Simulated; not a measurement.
# The (111) face of fcc Rh (6-atom slab): surface electronic structure, part 2 of 3

Aim: the bands that angle-resolved photoemission would see on the (111) face of fcc Rh (6-atom slab), and the vacuum level.

DFT, PBEsol, plane-wave PAW, default files, scalar-relativistic.

So far, work function, upper face (eV): step 2 (relaxing the atoms) 5.26.

**3. Bands by layer**

This is the main run. States are solved along the surface zone's path and weighed by where they lie along the normal, since photoemission sees the top layers.

File input.yaml:

```yaml
crystal:
  lattice:
    - [2.6839652093, 0.0, 0.0]
    - [1.3419826047, 2.3243820541, 0.0]
    - [0.0, 0.0, 23.9572420838]
  atoms:
    - { symbol: Rh, position: [0.0, 0.0, 0.7249701203] }
    - { symbol: Rh, position: [0.3333333333, 0.3333333333, 0.6360366002] }
    - { symbol: Rh, position: [0.6666666667, 0.6666666667, 0.545736659] }
    - { symbol: Rh, position: [0.0, 0.0, 0.454263341] }
    - { symbol: Rh, position: [0.3333333333, 0.3333333333, 0.3639633998] }
    - { symbol: Rh, position: [0.6666666667, 0.6666666667, 0.2750298797] }
kpoints:
  mp_grid: { grid: [18, 18, 1] }
scf:
  occupations: { method: fermi_dirac, width: 0.05 }
  n_extra_bands: 8
hamiltonian:
  xc: pbesol
  pseudopotentials: { kind: paw }
output:
  forces: true
  write_potential: true
  volumetric_format: []
  dos:
    projected: true
    de: 0.05
    e_range: [-30, 12]
    method: { smearing: { sigma: 0.15, scheme: gaussian } }
  eigenstates:
    kpoints:
      - [-0.33333333, 0.33333333, 0.0]
      - [-0.36666667, 0.31666667, 0.0]
      - [-0.4, 0.3, 0.0]
      - [-0.43333333, 0.28333333, 0.0]
      - [-0.46666667, 0.26666667, 0.0]
      - [0.5, 0.25, 0.0]
      # [... 40 more points ...]
      - [-0.36666667, 0.26666667, 0.0]
      - [-0.35, 0.3, 0.0]
    e_range: [-8.0, 4.0]
    unfold:
      supercell_matrix: [[1, 0, 0], [0, 1, 0], [0, 0, 1]]
      layers:
        axis: 3
        edges: [0.108066, 0.409114, 0.409214, 0.590786, 0.590886, 0.891933]
```

Started as:

```
> dft run input.yaml --threads 4 --pin off --max-ram 8192MiB --backend cpu --events-out ev --progress --plain --runs-dir out
```

Numbers of over 12 decimals in the logs are rounded to 6 here.

Log:

```text
[...]
Crystal: 6 atoms, lattice volume = 149.459 Å³
Basis set: ecut = 420 eV, 2967 PW (Γ), exchange–correlation on 36×36×324 points (8 copies of the dense FFT grid, shifted against one another)
Bands: 59, of which v1, the nominal top of the filled ones, is band 51 counted from 1 (50 counted from 0)
Symmetry: 12 space group operations
[...]
k-points: 37 of 324
[...]
SCF iter   1: F=—  HF=-38030.626706 eV  |F-HF|=—  |Δ(HF+E_count)|=         —  Δρ=1.01e-2  dr2=4.62e-1  ethr=1.77e-3  ⟨swp⟩=8.3  Hψ=9798  notcnv=0  defer=3
[...]
SCF iter   8: F=-38030.598866 eV  HF=-38030.598866 eV  |F-HF|=7.11e-8  |Δ(HF+E_count)|=   4.94e-7  Δρ=5.90e-6  dr2=3.15e-8  ethr=9.80e-11  ⟨swp⟩=16.0  Hψ=19643  notcnv=0
SCF 1 converged in 8 iterations: F = -38030.598866 eV  dr2 = 3.15e-8
[...]
NSCF: frozen V_eff on 48 k-points
[...]
SCF converged after 8 iterations
Free energy (F): -38030.598866 eV
[...]
Internal energy: -38030.528257 eV  (E = F + TS)
E sigma→0 (E₀):  -38030.563562 eV
Entropy (-TS):   -0.070609 eV (-11.768 meV/atom)
Fermi energy:    9.943311 eV
[...]
--- Forces (eV/Å), atoms counted from 1 ---
  atom   1  Rh    -0.00000000     0.00000000     0.03531899
  atom   2  Rh    -0.00000000    -0.00000000    -0.03437613
  atom   3  Rh     0.00000000     0.00000000     0.03171100
  atom   4  Rh    -0.00000000     0.00000000    -0.03171100
  atom   5  Rh     0.00000000     0.00000000     0.03437613
  atom   6  Rh     0.00000000    -0.00000000    -0.03531899
  max |Σ_I F_I| component: 3.47e-18 eV/Å
--- Band table (eV; the first three rows and the last of 37) ---
  k-point 0: bands = [... 47 lower, 8.8791, 8.8791, 8.8913, 8.8913, 9.1237, 9.1237, 9.6440, 9.6440, ... 4 higher]
  k-point 1: bands = [... 47 lower, 8.7117, 8.7160, 8.9413, 8.9553, 9.1554, 9.2508, 9.6072, 9.6520, ... 4 higher]
  k-point 2: bands = [... 47 lower, 8.5209, 8.5363, 8.7865, 8.9176, 9.0341, 9.1872, 9.2186, 9.6696, ... 4 higher]
  k-point 36: bands = [... 47 lower, 8.9435, 9.8780, 9.8780, 10.0952, 10.2463, 10.2463, 10.3301, 16.6916, ... 4 higher]
```

Run time: 11 s. Hardware: 4 threads of Intel Xeon at 2.80GHz (Skylake/Cascade Lake), shared host; peak memory 0.71 GiB.

In the SCF lines HF is the Harris–Foulkes energy and dr2 the Hartree energy of the density residual, in eV; the loop may stop once dr2 is under the threshold and the program's other checks hold. Hψ counts applications of the Hamiltonian.

Numbers from this step:

```yaml
free_energy: -38030.5989 eV
energy_at_zero_smearing: -38030.5636 eV
smearing_term_ts: 0.07061 eV
fermi_energy: 9.943 eV
zero_of_energy: Fermi level
share_of_occupied_states_in_no_projected_shell: 0.0117 of the occupied states in the window
dos_at_the_fermi_level: 8.643 states/eV/cell
work_function_upper_face: 5.271 eV
work_function_lower_face: 5.271 eV
```

A(k,E), total over k along the path and E. Zero: Fermi level.

Values in eV⁻¹, 12 rows by 16 columns, each cell a mean:
```
 6.0  2.9  3.2  5.7  3.4  3.7  4.5  3.7  3.1  2.6  6.3  7.9  5.5  6.4  5.7  6.4
 1.9  2.8  3.2  4.5  4.5  4.9  5.0  5.6  4.1  4.8  6.4  3.4  2.6  3.6  3.3  2.0
 5.4  4.5  3.9  3.9  5.1  6.0  6.8  6.2  5.5  5.7  4.6  2.5  2.3  2.8  3.6  4.9
 2.1  3.4  3.7  5.3  6.4  3.5  1.5  2.3  5.5  6.8  3.7  3.3  3.0  2.6  3.8  2.7
 5.5  5.4  5.0  3.7  7.4 10.2  9.4 10.0 10.3  7.5  5.6  3.5  2.9  3.7  4.6  5.1
 4.8  4.2  5.3  6.7  5.1  7.9 11.2  9.9  5.0  3.4  4.2  4.1  4.0  3.6  3.3  4.6
 4.3  5.0  4.8  3.9  5.1  2.5  0.8  1.4  4.3  4.1  2.0  1.7  1.7  2.3  4.0  4.5
 7.5  6.2  5.8  6.8  2.9  0.5  0.3  0.3  1.2  4.0  3.4  2.3  1.9  2.9  5.0  7.3
 3.5  4.3  4.8  3.3  3.5  2.4  0.7  1.5  3.4  3.7  4.8  4.6  4.4  4.8  5.2  3.5
 0.3  0.4  0.4  1.3  1.7  3.0  3.9  3.7  2.0  2.2  3.4  5.0  5.4  4.5  1.4  0.3
 0.1  0.1  0.1  0.2  1.3  1.4  1.3  1.2  1.6  0.8  0.3  0.5  0.9  0.5  0.2  0.1
 0.1  0.1  0.1  0.1  0.3  1.4  1.5  1.5  0.9  0.1  0.1  0.1  0.1  0.1  0.1  0.1
```
Columns: k along the path (Å⁻¹) from 0 to 3.69; rows upwards: E (eV) from -7.7 to 0.458.

A(k,E), top over k along the path and E. Zero: Fermi level.

Values in eV⁻¹, 12 rows by 16 columns, each cell a mean:
```
2.03 1.04 1.10 2.02 1.25 1.34 1.79 1.41 1.18 1.01 2.30 2.64 1.92 2.24 1.97 2.17
0.74 1.08 1.32 1.56 1.60 1.77 1.74 2.02 1.39 1.70 2.08 1.17 0.94 1.33 1.21 0.77
1.63 1.39 1.15 1.21 1.79 2.04 2.02 1.95 2.00 1.91 1.62 0.88 0.83 0.97 1.23 1.47
0.72 1.14 1.18 1.84 2.22 1.20 0.52 0.78 1.89 2.44 1.33 1.07 0.90 0.83 1.29 0.96
2.38 2.14 2.01 1.29 2.41 3.52 3.56 3.62 3.39 2.43 1.82 1.22 1.01 1.19 1.54 2.19
1.36 1.35 1.71 2.36 1.77 2.48 3.25 2.95 1.64 1.07 1.33 1.28 1.29 1.23 1.20 1.36
1.54 1.63 1.54 1.21 1.53 0.70 0.24 0.38 1.26 1.33 0.66 0.51 0.51 0.71 1.24 1.54
2.40 2.06 1.99 2.25 1.02 0.15 0.10 0.11 0.42 1.35 1.21 0.82 0.66 1.04 1.71 2.37
0.91 1.19 1.30 1.00 1.10 0.98 0.28 0.61 1.25 1.17 1.60 1.68 1.66 1.68 1.60 0.93
0.09 0.11 0.12 0.33 0.57 0.86 1.35 1.16 0.59 0.69 0.91 1.43 1.57 1.25 0.36 0.09
0.04 0.04 0.04 0.06 0.36 0.51 0.40 0.43 0.54 0.20 0.08 0.14 0.23 0.13 0.05 0.04
0.02 0.02 0.02 0.03 0.08 0.38 0.55 0.48 0.21 0.04 0.03 0.04 0.04 0.04 0.03 0.02
```
Columns: k along the path (Å⁻¹) from 0 to 3.69; rows upwards: E (eV) from -7.7 to 0.458.

A(k,E), middle over k along the path and E. Zero: Fermi level.

Ten even steps from '0' (0.02 eV⁻¹) to '9' (6.54 eV⁻¹), each cell a mean:
```
432112211111111010013542333234
110001211011111101134211112111
000000111111212112232100011100
001111222223332211331111111110
322332221134553222321000111123
333222233221012223211111121123
001112222210001133211122111110
001111123321112343211111222200
011111124554345654332111111210
332222322358986322233322221124
222223322245454311221111110112
112221113420001332101111111111
322332233100000022110000002333
343222320000000002211111111233
432233331000000001111100011344
233443112100000012221111122322
000001201210001221233322233100
000000010022122101123333321000
000000000001210001000011100000
000000001000000010000000000000
000000000100000100000000000000
000000000010001000000000000000
```
Columns: k along the path (Å⁻¹) from 0 to 3.69; rows upwards: E (eV) from -7.7 to 0.458.

Peaks of A(k,E) at the labelled points: for each region the eleven nearest the zero at most, each over 6 % of that point's highest, and the highest may be left out; weight and spread sum the levels within three half widths or 0.3 eV, so near peaks share levels. Peaks of the spectral function, the first 40 of 82 rows:

```tsv
point	weight on	E (eV)	A (1/eV)	weight near the peak	rms spread of levels (eV)
K	total	-5.08	10.16	5	0.147
K	total	-4.78	8.885	4	0.153
K	total	-4.34	11.02	4	0.124
K	total	-4.02	7.64	2	0
K	total	-3.24	8.955	4	0.122
K	total	-2.96	5.216	4	0.122
K	total	-2.46	13.23	4	0.002
K	total	-1.38	10.12	3	0.01
K	total	-1	7.256	2	0
K	total	-0.06	7.708	3	0.102
K	total	0.32	9.733	4	0.085
K	top	-4.78	3.261	1.286	0.122
K	top	-4.34	3.097	1.13	0.13
K	top	-4	3.254	0.911	0
K	top	-3.24	2.309	1.008	0.122
K	top	-2.96	1.461	1.008	0.122
K	top	-2.46	6.414	1.973	0.002
K	top	-1.38	2.02	0.543	0.005
K	top	-1	3.19	0.937	0
K	top	-0.06	3.095	1.253	0.103
K	top	0.16	2.412	2.028	0.185
K	top	0.32	2.595	1.195	0.099
K	middle	-5.08	5.287	2.054	0.118
K	middle	-4.78	2.36	1.427	0.179
K	middle	-4.64	2.2	1.439	0.193
K	middle	-4.34	4.819	1.738	0.114
K	middle	-3.24	4.337	1.984	0.123
K	middle	-2.98	2.302	1.984	0.123
K	middle	-2.46	0.406	0.055	0.001
K	middle	-1.38	6.085	1.913	0.011
K	middle	-0.06	1.517	0.493	0.102
K	middle	0.3	4.607	1.61	0.056
Γ	total	-6.42	4.232	2	0.094
Γ	total	-6.24	4.443	2	0.094
Γ	total	-5.88	5.66	2	0.046
Γ	total	-3.2	19.14	11	0.129
Γ	total	-2.98	17.86	10	0.117
Γ	total	-2.54	13.93	5	0.071
Γ	total	-1.06	17.06	7	0.11
Γ	total	-0.84	9.227	7	0.11
```

The DOS has structure finer than the step of the table below, so its rows give means over 0.5 eV, whole bins alone (the curve runs from -9.72 to 0.175 eV). Peaks (eV: height): total -5.33: 10.3, -2.73: 12.5, -0.82: 9.89; Rh 4d -5.33: 8.86, -2.73: 11.8, -0.82: 9.25; Rh 5s -5.72: 1.64, -2.33: 0.593; Rh 5p* -4.33: 0.135, -2.33: 0.230, -1.82: 0.213, -0.12: 0.141.

* holds the states left over by the projection beside any projected weight of its own. DOS against E, zero at the Fermi level; means over each step; values in states/eV/cell:

```tsv
E (eV)	total	Rh 4d	Rh 5s	Rh 5p*
-8.5	5.4e-5	0	5.3e-5	3.3e-7
-8.0	0.0729	1.9e-4	0.0721	5.9e-4
-7.5	0.238	0.00278	0.232	0.00324
-7.0	0.452	0.0167	0.426	0.00900
-6.5	0.948	0.345	0.587	0.0165
-6.0	4.86	3.61	1.20	0.0444
-5.5	9.27	7.70	1.47	0.0909
-5.0	9.20	8.20	0.897	0.108
-4.5	7.40	6.84	0.432	0.122
-4.0	7.04	6.64	0.283	0.117
-3.5	7.55	7.02	0.400	0.124
-3.0	11.4	10.8	0.484	0.172
-2.5	11.7	10.9	0.555	0.207
-2.0	7.97	7.26	0.519	0.188
-1.5	8.68	8.07	0.431	0.183
-1.0	8.82	8.25	0.423	0.145
-0.5	8.20	7.72	0.351	0.132
```

Sums over each group's atoms; a table of it gives point samples, which can step over narrow peaks. Table of DOS of the group by E, zero at the Fermi level; 7 of 10 lines; values in states/eV:

```tsv
E (eV)	other layers: Rh 4d	layer 1: Rh 4d	layer 2: Rh 4d	layer 3: Rh 4d	middle: Rh 4d	other layers: Rh 5s	layer 1: Rh 5s
-9.68	0	0	0	0	0	0	0
-9.28	0	0	0	0	0	0	0
-8.88	0	0	0	0	0	0	0
-8.47	0	0	0	0	0	0	0
-8.07	1.7e-5	4.6e-6	1.2e-5	4.3e-6	4.3e-6	0.00453	7.1e-4
-7.67	4.0e-4	1.9e-4	2.1e-4	1.1e-4	1.1e-4	0.0439	0.00676
-7.28	0.00284	7.5e-4	0.00209	9.7e-4	9.7e-4	0.0899	0.0173
-6.88	0.00621	0.00182	0.00439	0.00344	0.00344	0.135	0.0289
-6.47	0.0521	0.00975	0.0423	0.0555	0.0555	0.169	0.0393
-6.08	0.705	0.113	0.592	0.715	0.715	0.330	0.0753
-5.67	1.82	0.382	1.44	1.38	1.38	0.482	0.159
-5.28	2.84	0.879	1.96	1.56	1.56	0.454	0.240
-4.88	2.77	1.15	1.62	1.07	1.07	0.282	0.199
-4.67	2.26	1.01	1.26	1.02	1.02	0.193	0.137
-4.28	2.30	1.15	1.15	1.27	1.27	0.112	0.0599
-3.88	1.91	0.912	0.995	1.25	1.25	0.0937	0.0440
-3.48	2.29	1.09	1.20	1.22	1.22	0.135	0.0660
-3.08	3.46	1.63	1.83	1.91	1.91	0.150	0.0667
-2.67	3.99	2.16	1.82	1.81	1.81	0.169	0.122
-2.27	3.53	2.23	1.30	1.34	1.34	0.176	0.115
-1.88	2.46	1.55	0.912	1.03	1.03	0.221	0.163
-1.48	2.73	1.63	1.10	1.41	1.41	0.165	0.101
-1.07	2.46	1.48	0.982	1.41	1.41	0.154	0.112
-0.68	2.93	1.71	1.22	1.14	1.14	0.162	0.125
-0.28	2.83	1.55	1.28	1.05	1.05	0.139	0.0998
-0.07	2.95	1.67	1.29	1.05	1.05	0.143	0.108
0.12	3.22	1.67	1.54	1.10	1.10	0.166	0.110
```

This run's widths, added to any smearing of the DOS itself: Gaussian 0.35 eV, Lorentzian 0.2 eV. Table of intensity by binding energy, zero at the Fermi level; values in % of the maximum within 13 eV:

```tsv
binding energy (eV)	21.2 eV	40.8 eV	150 eV	1486.7 eV	5414.7 eV
-1.0	2.14	2.16	2.17	2.14	2.16
-0.5	5.11	5.18	5.16	5.10	5.12
0.0	37.2	37.8	37.5	37.0	37.0
0.5	68.5	69.6	69.0	68.2	68.1
1.0	74.2	74.9	74.8	74.1	74.4
1.5	73.8	74.1	74.4	73.8	74.5
2.0	72.0	73.7	73.6	71.9	73.4
2.5	96.0	97.4	96.8	95.7	96.2
3.0	94.0	92.4	93.5	94.3	94.4
3.5	67.9	66.3	67.7	68.4	69.2
4.0	62.6	60.9	62.1	63.0	63.3
4.5	64.0	62.8	64.6	64.5	66.2
5.0	72.2	70.0	74.7	73.6	79.3
5.5	65.4	60.6	69.5	68.3	79.2
6.0	33.6	30.4	37.8	36.1	46.4
6.5	7.73	7.01	10.8	8.98	15.4
7.0	2.41	2.25	4.75	3.23	7.79
7.5	1.36	1.29	2.72	1.84	4.50
8.0	0.918	0.877	1.43	1.10	2.12
8.5	0.679	0.652	0.780	0.721	0.933
9.0	0.532	0.513	0.583	0.555	0.665
9.5	0.432	0.418	0.465	0.447	0.520
```

Maxima picked by a test of local sharpness, so broad peaks and shoulders can be missing; peaks within 0.45 eV of a curve's cut are left out. Valence peaks, by row:

```tsv
photon energy (eV)	binding energy (eV)	height (% of the maximum within 13 eV)	main shell	its share (%)
21.2	5.15	73.91	Rh 4d	99.71
21.2	2.75	100	Rh 4d	99.79
21.2	1.55	74.11	Rh 4d	99.73
21.2	0.85	75.31	Rh 4d	99.78
40.8	5.1	70.91	Rh 4d	99.82
40.8	2.7	100	Rh 4d	99.93
40.8	1.6	74.67	Rh 4d	99.91
40.8	0.85	76.41	Rh 4d	99.92
150	5.2	76.98	Rh 4d	91.06
150	2.7	100	Rh 4d	96.7
150	1.6	74.88	Rh 4d	95.97
150	0.85	76	Rh 4d	96.39
1487	5.2	75.86	Rh 4d	96.99
1487	2.75	100	Rh 4d	98.87
1487	1.55	74.09	Rh 4d	98.64
1487	0.85	75.08	Rh 4d	98.78
5415	5.25	84.08	Rh 4d	82.18
5415	2.75	100	Rh 4d	93.11
5415	1.6	74.95	Rh 4d	91.74
5415	0.9	75.36	Rh 4d	92.59
```

The planar mean, electrostatic potential oscillates, so the rows of the table below give means over windows of 2.14 Å about each position, cut where the curve ends. Its maxima inside the range that stand out by 2 % of the span (Å: eV): 7.7: -1.16, 9.8: -1.02, 12.0: -0.695, 14.2: -1.02, 16.3: -1.16. Its minima: 6.7: -26.0, 8.7: -26.5, 10.9: -26.3, 13.0: -26.3, 15.2: -26.5, 17.3: -26.0.

From the Fermi level. The planar mean, electrostatic potential by z; means over each step:

```tsv
z (Å)	planar mean, electrostatic potential (eV)
1.07	5.27
3.21	5.25
5.35	-2.00
7.49	-13.6
9.63	-13.4
11.77	-13.0
13.91	-13.4
16.05	-13.7
18.19	-7.84
20.33	5.20
22.47	5.27
```

Shapes are the site's partial DOS without matrix elements, which overweights lines from ligand s bands. Intensity, Rh L-beta2 against emission energy less the core level's binding energy, zero at the Fermi level; read off at these points:

```tsv
emission energy less the core level's binding energy (eV)	intensity, Rh L-beta2 (% of the unpolarised maximum)
-9.50	6.93
-9.00	8.42
-8.50	10.5
-8.00	13.5
-7.50	18.0
-7.00	25.2
-6.50	36.3
-6.00	51.2
-5.50	66.3
-5.00	76.9
-4.50	83.1
-4.00	88.1
-3.50	93.8
-3.00	98.9
-2.72	100.0
-2.50	99.5
-2.00	95.4
-1.50	89.3
-1.00	81.4
-0.50	69.4
0.00	53.1
0.50	37.0
1.00	25.5
```

Sums over each group's atoms; left-over states aren't shared out by site. Site centres, by row:

```tsv
group	element	shell	occupied states	centre of occupied part (eV)	centre up to the window's top (eV)
layer 1	Rh	5s	0.7539	-3.46	-3.347
layer 1	Rh	4d	8.14	-2.546	-2.428
layer 2	Rh	5s	0.7362	-4.822	-4.743
layer 2	Rh	4d	8.087	-3.21	-3.075
layer 3	Rh	5s	0.7509	-4.635	-4.555
layer 3	Rh	4d	8.101	-3.115	-3.02
middle	Rh	5s	0.7509	-4.635	-4.555
middle	Rh	4d	8.101	-3.115	-3.02
other layers	Rh	5s	1.49	-4.133	-4.031
other layers	Rh	4d	16.23	-2.877	-2.75
```

Window up to 0.2 eV. Shell moments, by row:

```tsv
element	shell	occupied states an atom	centre of occupied part (eV)	rms width of occupied part (eV)	centre up to the window's top (eV)	rms width up to the window's top (eV)
Rh	5s	0.747	-4.302	2.044	-4.206	2.122
Rh	5p*	0.144	-2.809	1.663	-2.728	1.708
Rh	4d	8.11	-2.956	1.707	-2.839	1.774
```

Shapes are the site's partial DOS without matrix elements, which overweights lines from ligand s bands. Emission peaks, by row:

```tsv
line	energy (eV)	height (%)
Rh L-beta2	-2.7	100
```

The spectra weight each projected shell by its atomic cross section (Dirac–Hartree–Slater) and angular factor, for linear light with the analyser at 0° from the polarisation. Broadening, on top of any smearing of the DOS itself: a Gaussian of 0.35 eV and a Lorentzian of 0.2 eV plus 0 times the binding energy (full widths), Fermi edge at 300 K. Each atom is damped by exp[−depth/(λ cos θ)], θ = 0° from the normal, λ from the universal curve. Curves are cut 10 eV under the photon energy, above any shell that the free atom's threshold puts out of reach, or at the lower edge of the window: 9.8 eV at 21.2 eV, 9.8 eV at 40.8 eV, 9.8 eV at 150 eV, 9.8 eV at 1486.7 eV and 9.8 eV at 5414.7 eV. A star in tables and legends marks shells that hold the states left over by the projection (1.2 % of the filled ones), a stand-in for orbitals that the files don't project on. Dipole terms alone, which is rough above 3 keV; no background, satellites or final-state effects.

Share of each shell in the spectrum's area (%), by photon energy:

```tsv
shell	21.2 eV	40.8 eV	150 eV	1486.7 eV	5414.7 eV
Rh 5s	0.1	0.1	5.9	2.0	12.0
Rh 4d	99.7	99.9	93.9	97.9	87.6
```

Regions along c: top from 14.2 to 21.4 Å, middle from 9.8 to 14.2 Å.

States with weight above 0.08 nearest the zero at K of the zone, within the window kept, -7.9 to 0.5 eV (levels that the program groups as degenerate share a row):

```tsv
E (eV)	weight, total	weight, top	weight, middle
-2.46	1.00	0.50	0.00
-2.46	1.00	0.50	0.00
-2.46	2.00	0.97	0.05
-1.39	2.00	0.52	0.97
-1.36	1.00	0.03	0.95
-1.00	2.00	0.94	0.13
-0.07	2.00	0.83	0.33
0.15	1.00	0.42	0.16
0.30	2.00	0.38	1.25
0.39	1.00	0.40	0.20
```

States with weight above 0.08 nearest the zero at Γ of the zone, within the window kept, -7.9 to 0.5 eV (levels that the program groups as degenerate share a row):

```tsv
E (eV)	weight, total	weight, top	weight, middle
-2.94	2.00	0.53	0.93
-2.57	2.00	0.91	0.18
-2.51	2.00	0.84	0.32
-2.38	1.00	0.40	0.20
-1.07	1.00	0.32	0.35
-1.06	2.00	0.81	0.39
-1.05	2.00	0.25	1.49
-0.82	2.00	0.81	0.39
-0.30	2.00	0.58	0.84
0.27	2.00	0.94	0.13
```

States with weight above 0.08 nearest the zero at M of the zone, within the window kept, -7.9 to 0.5 eV (levels that the program groups as degenerate share a row):

```tsv
E (eV)	weight, total	weight, top	weight, middle
-2.68	1.00	0.42	0.15
-2.39	1.00	0.29	0.42
-1.96	1.00	0.27	0.45
-1.78	1.00	0.31	0.38
-1.32	1.00	0.41	0.19
-0.81	1.00	0.29	0.42
-0.65	1.00	0.42	0.16
0.06	1.00	0.46	0.08
0.08	1.00	0.34	0.31
0.47	1.00	0.35	0.30
```

The largest force component on a free atom is 0.035 eV/Å, a little over the usual target of 0.03 eV/Å. At the Fermi level the DOS is 8.64 states/eV a cell, and on the broadened curves Rh 4d holds 94 % of the total there.

(Part 2 of 3 ends here.)

[Logs are printed without paths, hosts, clocks, repeated set-up lines and the standing remarks that a program may print on its own settings, such as how far it seeks lower states.]

[Hosts, paths, dates, database ids (printed as entryN), source tags and the programs' standing remarks are cut or masked in the printed files.]

[Maps of the electrostatic potential energy from the program leave out the sawtooth potential of an applied field or a dipole correction, so their vacuum need not be flat; work functions include it.]
